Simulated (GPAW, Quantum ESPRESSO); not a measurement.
## NaCl (Fm-3m): the Cl K absorption edge

Do two independent programs agree on the Cl K edge of NaCl (Fm-3m)? The same cell and functional are run with XSpectra and with GPAW.

Calculated with Quantum ESPRESSO 7.5; core-hole supercells, plane-wave PAW PBE (first program; GPAW 26.7.0 follows as the second).

An experiment to compare with: “Solubility, speciation and local environment of chlorine in zirconolite glass–ceramics for the immobilisation of plutonium residues” (2020, pmc:9056643). The solubility and local environment of chlorine in hot isostatically pressed zirconolite-aluminosilicate glass-ceramics for waste immobilisation were determined. Diffraction, electron microscopy with X-ray microanalysis and Cl K-edge XANES compared with reference chlorides and minerals were used. It reports Cl K-edge features by Cl K-edge XANES on reference compound powder dispersed in a polyethylene glycol pellet; the values are set beside the results at the end.

The database entry behind the starting cell differs from later determinations by our own check (an axis about 0.4 % short against later determinations), so it need not match the best structure at ambient conditions.

### 1. Set-up

The structure is cubic, space group Fm-3m (No. 225). Conventional cell: a = 5.620 Å, b = 5.620 Å, c = 5.620 Å, α = 90.00°, β = 90.00°, γ = 90.00°. Cl has 6 Na at 2.81 Å nearest. Na has 6 Cl at 2.81 Å nearest. Farther neighbours and most contacts between anions are not listed.

Structure file:

```cif
data_structure
_symmetry_space_group_name_H-M 'Fm-3m'
_symmetry_Int_Tables_number 225
_cell_length_a 5.6200
_cell_length_b 5.6200
_cell_length_c 5.6200
_cell_angle_alpha 90.000
_cell_angle_beta 90.000
_cell_angle_gamma 90.000
_cell_volume 177.50
loop_
_atom_site_label
_atom_site_type_symbol
_atom_site_symmetry_multiplicity
_atom_site_Wyckoff_symbol
_atom_site_fract_x
_atom_site_fract_y
_atom_site_fract_z
_atom_site_occupancy
Cl1 Cl 4 b 0.50000 0.00000 0.00000 1
Na1 Na 4 a 0.00000 0.00000 0.00000 1
```

### 2. The field without a hole (Quantum ESPRESSO)

A plain self-consistent run shows whether there is a gap, which decides the set-up of the core-hole run.

The PAW data sets are made with ld1.x, with reconstruction data.

Input file scf.in:

```
&control
   calculation='scf', prefix='x', pseudo_dir='../pp', outdir='tmp', tprnfor=.true.
/
&system
   ibrav=0, nat=2, ntyp=2, nbnd=12
   ecutwfc=62, ecutrho=360
   occupations='smearing', smearing='mv', degauss=0.015
/
&electrons
   conv_thr=2.0e-08, electron_maxstep=120
   mixing_beta=0.5
/
ATOMIC_SPECIES
Cl3 1.0 Cl.pbe-nl-kjpaw.UPF
Na 1.0 Na.pbe-spnl-kjpaw.UPF
CELL_PARAMETERS angstrom
  0.00000000 2.81000000 2.81000000
  2.81000000 0.00000000 2.81000000
  2.81000000 2.81000000 0.00000000
ATOMIC_POSITIONS crystal
Cl3  0.50000000 0.50000000 0.50000000
Na   0.00000000 0.00000000 0.00000000
K_POINTS automatic
8 8 8 0 0 0
```

Started as:

```bash
> OMP_NUM_THREADS=1 mpirun --oversubscribe --bind-to none -np 4 pw.x -nk 4 -in scf.in > scf.out
```

The log of the run:

```text
     [... banner and references ...]
using ibrav=0 with symmetry is DISCOURAGED, use correct ibrav instead

     G-vector sticks info
     --------------------

     Using Slab Decomposition

     bravais-lattice index     =            0
     lattice parameter (alat)  =       7.5097  a.u.
     unit-cell volume          =     299.4646 (a.u.)^3
     number of atoms/cell      =            2
     number of atomic types    =            2
     number of electrons       =        16.00
     number of Kohn-Sham states=           12
     kinetic-energy cutoff     =      62.0000  Ry
     charge density cutoff     =     360.0000  Ry
     scf convergence threshold =      2.0E-08
     mixing beta               =       0.5000
     number of iterations used =            8  plain     mixing
     Exchange-correlation= SLA  PW   PBX  PBC
                           (   1   4   3   4   0   0   0)

     celldm(1)=   7.509658  celldm(2)=   0.000000  celldm(3)=   0.000000
     celldm(4)=   0.000000  celldm(5)=   0.000000  celldm(6)=   0.000000

     crystal axes: (cart. coord. in units of alat)
               a(1) = (   0.000000   0.707107   0.707107 )
               a(2) = (   0.707107   0.000000   0.707107 )
               a(3) = (   0.707107   0.707107   0.000000 )

     reciprocal axes: (cart. coord. in units 2 pi/alat)
               b(1) = ( -0.707107  0.707107  0.707107 )
               b(2) = (  0.707107 -0.707107  0.707107 )
               b(3) = (  0.707107  0.707107 -0.707107 )

     PseudoPot. #1 for Cl:     Pseudo is Projector augmented-wave + core cor, Zval =  7.0

     PseudoPot. #2 for Na:     Pseudo is Projector augmented-wave + core cor, Zval =  9.0

     atomic species   valence    mass     pseudopotential
     Cl3               7.00     1.00000     Cl( 1.00)
     Na                9.00     1.00000     Na( 1.00)

     48 Sym. Ops., with inversion, found

   Cartesian axes

     site n.     atom                  positions (alat units)
         1        Cl3    tau(   1) = (   0.7071068   0.7071068   0.7071068  )
         2        Na     tau(   2) = (   0.0000000   0.0000000   0.0000000  )

     number of k points=    29  Marzari-Vanderbilt smearing, width (Ry)=  0.0150
                       cart. coord. in units 2pi/alat
        k(    1) = (   0.0000000   0.0000000   0.0000000), wk =   0.0039062
        k(    2) = (   0.0883883   0.0883883  -0.0883883), wk =   0.0312500
        k(    3) = (   0.1767767   0.1767767  -0.1767767), wk =   0.0312500
        k(    4) = (   0.2651650   0.2651650  -0.2651650), wk =   0.0312500
        k(    5) = (  -0.3535534  -0.3535534   0.3535534), wk =   0.0156250
[...]
k(   27) = (   0.0000000  -0.3535534   0.5303301), wk =   0.0937500
        k(   28) = (  -0.7071068   0.1767767  -0.0000000), wk =   0.0468750
        k(   29) = (  -0.7071068   0.3535534   0.0000000), wk =   0.0234375

     Dense  grid:    34621 G-vectors     FFT dimensions: (  45,  45,  45)

     Smooth grid:    19795 G-vectors     FFT dimensions: (  40,  40,  40)

     Initial potential from superposition of free atoms

     starting charge      15.9937, renormalised to      16.0000
     Starting wfcs are    9 randomized atomic wfcs +    3 random wfcs
     Checking if some PAW data can be deallocated...

     per-process dynamical memory:    27.9 Mb

     Self-consistent Calculation

     iteration #  1     ecut=    62.00 Ry     beta= 0.50
     Davidson diagonalization with overlap
     ethr =  1.00E-02,  avg # of iterations =  5.6

     Threshold (ethr) on eigenvalues was too large:
     Diagonalizing with lowered threshold

     Davidson diagonalization with overlap
     ethr =  3.20E-04,  avg # of iterations =  1.9

     total energy              =    -188.83615944 Ry
     estimated scf accuracy    <       0.04966289 Ry

     iteration #  2     ecut=    62.00 Ry     beta= 0.50
     Davidson diagonalization with overlap
[...]
estimated scf accuracy    <       0.00001050 Ry

     iteration #  5     ecut=    62.00 Ry     beta= 0.50
     Davidson diagonalization with overlap
     ethr =  6.56E-08,  avg # of iterations =  3.2

     total energy              =    -188.84694452 Ry
     estimated scf accuracy    <       0.00000068 Ry

     iteration #  6     ecut=    62.00 Ry     beta= 0.50
     Davidson diagonalization with overlap
     ethr =  4.23E-09,  avg # of iterations =  2.1

     End of self-consistent calculation

          k = 0.0000 0.0000 0.0000 (  2445 PWs)   bands (ev):

   -47.8464 -19.7511 -19.7511 -19.7511 -11.6397   1.0404   1.0404   1.0404
     6.1902  12.1278  12.1278  12.1279

          k = 0.0884 0.0884-0.0884 (  2496 PWs)   bands (ev):

   -47.8464 -19.7559 -19.7516 -19.7516 -11.5916   0.6666   0.9989   0.9989
     6.6899  11.6005  12.3184  12.3184

          k = 0.1768 0.1768-0.1768 (  2475 PWs)   bands (ev):

   -47.8461 -19.7666 -19.7523 -19.7523 -11.4724  -0.0719   0.9020   0.9020
     7.6662  11.0635  12.4082  12.4083

          k = 0.2652 0.2652-0.2652 (  2458 PWs)   bands (ev):

   -47.8458 -19.7772 -19.7531 -19.7531 -11.3480  -0.6825   0.8093   0.8093
     8.2363  11.3465  12.1249  12.1249

          k =-0.3536-0.3536 0.3536 (  2488 PWs)   bands (ev):

   -47.8457 -19.7819 -19.7535 -19.7535 -11.2949  -0.9125   0.7720   0.7720
     8.3269  11.7588  11.9878  11.9878

          k = 0.1768 0.0000 0.0000 (  2489 PWs)   bands (ev):

[...]
k = 0.2652 0.0884-0.0884 (  2479 PWs)   bands (ev):

[...]
k = 0.3536 0.1768-0.1768 (  2469 PWs)   bands (ev):

[...]
k =-0.2652-0.4419 0.4419 (  2461 PWs)   bands (ev):

[...]
k =-0.1768-0.3536 0.3536 (  2467 PWs)   bands (ev):

[...]
k =-0.0884-0.2652 0.2652 (  2479 PWs)   bands (ev):

[...]
k = 0.0000-0.1768 0.1768 (  2501 PWs)   bands (ev):

[...]
k = 0.3536 0.0000 0.0000 (  2477 PWs)   bands (ev):

[...]
k = 0.4419 0.0884-0.0884 (  2463 PWs)   bands (ev):

[...]
k =-0.1768-0.5303 0.5303 (  2458 PWs)   bands (ev):

[...]
k = 0.0000-0.3536 0.3536 (  2461 PWs)   bands (ev):

[...]
k = 0.5303-0.0000 0.0000 (  2470 PWs)   bands (ev):

[...]
k = 0.0000-0.5303 0.5303 (  2482 PWs)   bands (ev):

[...]
k =-0.7071 0.0000 0.0000 (  2466 PWs)   bands (ev):

[...]
k = 0.3536 0.1768 0.0000 (  2472 PWs)   bands (ev):

[...]
k =-0.1768-0.3536 0.5303 (  2458 PWs)   bands (ev):

[...]
k =-0.1768-0.5303 0.7071 (  2474 PWs)   bands (ev):

[...]
k =-0.0884-0.4419 0.6187 (  2463 PWs)   bands (ev):

[...]
k = 0.0000-0.3536 0.5303 (  2466 PWs)   bands (ev):

   -47.8455 -19.7706 -19.7643 -19.7569 -11.2502  -0.3690  -0.0535   0.5369
    10.1099  10.2686  10.7924  13.0195

          k =-0.7071 0.1768-0.0000 (  2468 PWs)   bands (ev):

   -47.8454 -19.7703 -19.7614 -19.7607 -11.2377  -0.5142   0.2423   0.3537
     9.1225   9.5926  11.9352  13.8050

          k =-0.7071 0.3536 0.0000 (  2468 PWs)   bands (ev):

   -47.8454 -19.7658 -19.7658 -19.7619 -11.2289  -0.1652  -0.1652   0.2756
     9.9008  10.7587  10.7587  12.4252

     the Fermi energy is     5.2348 ev

!    total energy              =    -188.84694487 Ry
     total all-electron energy =     -1248.133935 Ry
     estimated scf accuracy    <       0.00000001 Ry
     smearing contrib. (-TS)   =      -0.00000000 Ry
     internal energy E=F+TS    =    -188.84694487 Ry

     The total energy is F=E-TS. E is the sum of the following terms:
     one-electron contribution =     -80.50605836 Ry
     hartree contribution      =      47.00272311 Ry
     xc contribution           =     -21.71141776 Ry
     ewald contribution        =     -69.05088543 Ry
     one-center paw contrib.   =     -64.58130642 Ry

     convergence has been achieved in   6 iterations

     Forces acting on atoms (cartesian axes, Ry/au):

     atom    1 type  1   force =     0.00000000    0.00000000    0.00000000
     atom    2 type  2   force =    -0.00000000    0.00000000    0.00000000

     Total force =     0.000000     Total SCF correction =     0.000000

     XML data file, charge density, pseudopotentials, collected wavefunctions

=------------------------------------------------------------------------------=
   JOB DONE.
=------------------------------------------------------------------------------=
```

Elapsed: 26 s, on 4 MPI ranks of Intel Xeon at 2.50GHz (Skylake/Cascade Lake), shared host; peak memory 0.07 GiB.

Absorbing atoms carry a label of their own (element plus a letter or digit), as the spectrum program needs them as separate species.

The mesh shows a gap of 5.15 eV, so the hole is first treated in a charged cell, without the excited electron.

### 3. Spectrum without a core hole, Cl atom 1 (Quantum ESPRESSO)

Without a hole the spectrum is the empty density of states of the right symmetry on the absorber, weighted by matrix elements. It needs only the small cell and serves as the baseline.

The absorber has 6 Na at 2.81 Å (octahedral, site symmetry m-3m).

Input file xspectra.in:

```
&input_xspectra
   calculation='xanes_dipole', edge='K'
   prefix='x', outdir='tmp', xiabs=1, xe0=3.6153
   xonly_plot=.false., x_save_file='xanes.sav'
   xniter=3000, xcheck_conv=20, xerror=0.005
   xcoordcrys=.false., xepsilon(1)=1, xepsilon(2)=0, xepsilon(3)=0
/
&plot
   xnepoint=413, xemin=-10, xemax=45, terminator=.true., cut_occ_states=.true.
   xgamma=0.4
/
&pseudos
   filecore='../Cl.wfc'
/
&cut_occ
   cut_desmooth=0.1, cut_stepl=0.05, cut_stepu=0.05, cut_ierror=1e-5
/
7 7 7 0 0 0
```

Started as:

```bash
> OMP_NUM_THREADS=1 mpirun --oversubscribe --bind-to none -np 4 xspectra.x -nk 4 -in xspectra.in > xspectra.out
```

The log of the run:

```text
     [... banner and references ...]
Reading input_file

     calculation: xanes_dipole

     xepsilon  [cartesian coordinates]:   1.000000   0.000000   0.000000

     xonly_plot: FALSE
        => complete calculation: Lanczos + spectrum plot

     filecore (core-wavefunction file): ../Cl.wfc

     main plot parameters:
        cut_occ_states: TRUE
        gamma_mode:  constant
        -> using xgamma [eV]:  0.40
        xemin [eV]: -10.00
        xemax [eV]:  45.00
        xnepoint:  413
        xe0 [eV]:   3.615300 (energy zero read in input file)

[...]
Results of STEP 1 successfully written in x_save_file
     x_save_file name:
     ->  xanes.sav
     x_save_file version:  2

     ... End STEP 1 ...

     ... Begin STEP 2 ...

     The spectrum is calculated using the following parameters:
        xe0 [eV]:    3.6153
        the occupied states are elimintate from the spectrum
        xemin [eV]: -10.00
        xemax [eV]:  45.00
        xnepoint:  413
        constant broadening parameter [eV]:    0.400
        Core level energy [eV]:  -2822.
         (from electron binding energy of neutral atoms in X-ray data booklet)

     Cross-section successfully written in xanes.dat

     ... End STEP 2 ...

                                END JOB XSpectra
```

The job ended after 1.7 min (4 MPI ranks; peak memory 0.08 GiB).

The Cl K spectrum, Cl atom 1, no core hole (energy from the lowest empty level; intensity scaled to a mean of 1 over the first 20 eV; the points at xe0, where the cut of filled states can leave a spike, are interpolated):

| E (eV) | intensity |
| --- | --- |
| -2.00 | 0.04 |
| -1.25 | 0.05 |
| -0.50 | 0.07 |
| 0.25 | 0.11 |
| 1.00 | 0.21 |
| 1.75 | 0.46 |
| 2.50 | 0.77 |
| 3.25 | 1.01 |
| 4.00 | 1.39 |
| 4.75 | 2.39 |
| 5.50 | 1.77 |
| 6.25 | 0.87 |
| 7.00 | 0.76 |
| 7.75 | 0.69 |
| 8.50 | 0.79 |
| 9.25 | 0.88 |
| 10.00 | 0.79 |
| 10.75 | 0.57 |
| 11.50 | 0.89 |
| 12.25 | 1.25 |
| 13.00 | 1.54 |
| 13.75 | 1.53 |
| 14.50 | 1.40 |
| 15.25 | 1.59 |
| 16.00 | 1.25 |
| 16.75 | 0.71 |
| 17.50 | 0.80 |
| 18.25 | 0.96 |
| 19.00 | 0.76 |
| 19.75 | 0.72 |
| 20.50 | 0.66 |
| 21.25 | 0.72 |
| 22.00 | 0.82 |
| 22.75 | 0.80 |
| 23.50 | 0.74 |
| 24.25 | 1.11 |
| 25.00 | 0.90 |
| 25.75 | 0.85 |
| 26.50 | 0.85 |
| 27.25 | 1.01 |
| 28.00 | 1.18 |
| 28.75 | 1.06 |
| 29.50 | 1.04 |
| 30.25 | 1.06 |
| 31.00 | 0.93 |
| 31.75 | 0.88 |

Main maxima below 24 eV (height): 4.9 eV (2.44), 8.9 eV (0.96), 13.2 eV (1.58), 13.9 eV (1.54), 14.9 eV (1.68) and 18.1 eV (0.99). A K edge sees empty p states on the absorber.

### 4. Another broadening

The final state's lifetime shortens with energy, so measured features broaden above the edge; the saved Lanczos coefficients are redrawn with a width that grows.

Input file xspectra_plot.in:

```
&input_xspectra
   calculation='xanes_dipole', edge='K'
   prefix='x', outdir='tmp', xiabs=1, xe0=3.6153
   xonly_plot=.true., x_save_file='xanes.sav'
   xniter=3000, xcheck_conv=20, xerror=0.005
   xcoordcrys=.false., xepsilon(1)=1, xepsilon(2)=0, xepsilon(3)=0
/
&plot
   xnepoint=413, xemin=-10, xemax=45, terminator=.true., cut_occ_states=.true.
   gamma_mode='variable', gamma_energy(1)=4, gamma_energy(2)=25, gamma_value(1)=0.32, gamma_value(2)=2.5
/
&pseudos
   filecore='../Cl.wfc'
/
&cut_occ
   cut_desmooth=0.1, cut_stepl=0.05, cut_stepu=0.05, cut_ierror=1e-5
/
7 7 7 0 0 0
```

Started as:

```bash
> OMP_NUM_THREADS=1 xspectra.x -in xspectra_plot.in > xspectra_plot.out
```

The log of the run:

```text
     [... banner and references ...]
Reading input_file
     -------------------------------------------------------------------------

     calculation: xanes_dipole

     xonly_plot: TRUE
        => only the spectrum plot

     main plot parameters:
        cut_occ_states: TRUE
        gamma_mode:  variable
        -> first, constant up to point ( 4.00, 0.32) [eV]
        -> then, linear up to point (25.00, 2.50) [eV]
        -> finally, constant up to xemax
        xemin [eV]: -10.00
        xemax [eV]:  45.00
        xnepoint:  413
[...]
xemin [eV]: -10.00
        xemax [eV]:  45.00
        xnepoint:  413
        energy-dependent broadening parameter:
         -> first, constant up to point ( 4.00, 0.32) [eV]
         -> then, linear up to point (25.00, 2.50) [eV]
         -> finally, constant up to xemax
        Core level energy [eV]:  -2822.
         (from electron binding energy of neutral atoms in X-ray data booklet)

     Cross-section successfully written in xanes.dat

     -------------------------------------------------------------------------
                                END JOB XSpectra
     -------------------------------------------------------------------------
[key lines of the parts left out:]
Fermi level [eV]:   1.0404
```

Elapsed: 12 s, on 1 MPI rank; peak memory 0.05 GiB.

With a Lorentzian half width 0.32 eV up to 4 eV, rising linearly to 2.5 eV at 25 eV (counted from xe0, 2.6 eV below the zero used here), the maxima are 4.9 eV (2.03) and 14.0 eV (1.28).

### 5. Supercell without a hole, the energy reference (Quantum ESPRESSO)

The photon energy needs a difference of total energies, so the cell and mesh of the coming hole run are first run without a hole.

Input file scf.in:

```
&control
   calculation='scf', prefix='x', pseudo_dir='../pp', outdir='tmp', tprnfor=.true.
/
&system
   ibrav=0, nat=8, ntyp=2, nbnd=36
   ecutwfc=62, ecutrho=360
   occupations='fixed'
/
&electrons
   conv_thr=8.0e-08, electron_maxstep=120
   mixing_beta=0.5
/
ATOMIC_SPECIES
Cl 1.0 Cl.pbe-nl-kjpaw.UPF
Na 1.0 Na.pbe-spnl-kjpaw.UPF
CELL_PARAMETERS angstrom
  0.00000000 -5.62000000 0.00000000
  -5.62000000 0.00000000 0.00000000
  0.00000000 0.00000000 -5.62000000
ATOMIC_POSITIONS crystal
Cl   0.50000000 0.50000000 0.50000000
Cl   0.00000000 0.50000000 0.00000000
Cl   0.50000000 0.00000000 0.00000000
Cl   0.00000000 0.00000000 0.50000000
Na   0.00000000 0.00000000 0.00000000
Na   0.50000000 0.00000000 0.50000000
Na   0.00000000 0.50000000 0.50000000
Na   0.50000000 0.50000000 0.00000000
K_POINTS automatic
3 3 3 0 0 0
```

Started as:

```bash
> OMP_NUM_THREADS=1 mpirun --oversubscribe --bind-to none -np 4 pw.x -nk 4 -in scf.in > scf.out
```

The log of the run:

```text
     [... banner and references ...]
[banner, memory and clock lines left out]
Found identity + (  0.5000  0.0000  0.5000) symmetry
     This is a supercell, fractional translations are disabled
     using ibrav=0 with symmetry is DISCOURAGED, use correct ibrav instead

     G-vector sticks info

     bravais-lattice index     =            0
     lattice parameter (alat)  =      10.6203  a.u.
     unit-cell volume          =    1197.8586 (a.u.)^3
     number of atoms/cell      =            8
[...]
Forces acting on atoms (cartesian axes, Ry/au):

     atom    1 type  1   force =    -0.00000000   -0.00000000   -0.00000000
     atom    2 type  1   force =    -0.00000000   -0.00000000   -0.00000000
     atom    3 type  1   force =    -0.00000000   -0.00000000   -0.00000000
[...]
atom    7 type  2   force =    -0.00000000   -0.00000000   -0.00000000
     atom    8 type  2   force =    -0.00000000   -0.00000000   -0.00000000

     Total force =     0.000000     Total SCF correction =     0.000000

     XML data file, charge density, pseudopotentials, collected wavefunctions
[key lines of the parts left out:]
!    total energy              =    -755.38776443 Ry
convergence has been achieved in   8 iterations
```

Elapsed: 49 s, on 4 MPI ranks; peak memory 0.17 GiB.

Reference energy: -67926.909 eV with the cores included.

(Part 1 of 4 ends here.)

[Banner, clock and machine lines of the logs are left out without a mark of their own.]

[Logs are printed without paths, hosts, clocks, repeated set-up lines and the standing remarks that a program may print on its own settings, such as how far it seeks lower states.]

[Hosts, paths, dates, database ids (printed as entryN), source tags and the programs' standing remarks are cut or masked in the printed files.]

[Lists of maxima count a maximum above −3 eV only where it reaches 4 % of the highest in the window and stands out from its surroundings by 2 % of it (1.5 % where it reaches 55 %); shoulders and weaker maxima are passed over, and of the rest the first, up to two pre-edge ones and the few strongest are named.]
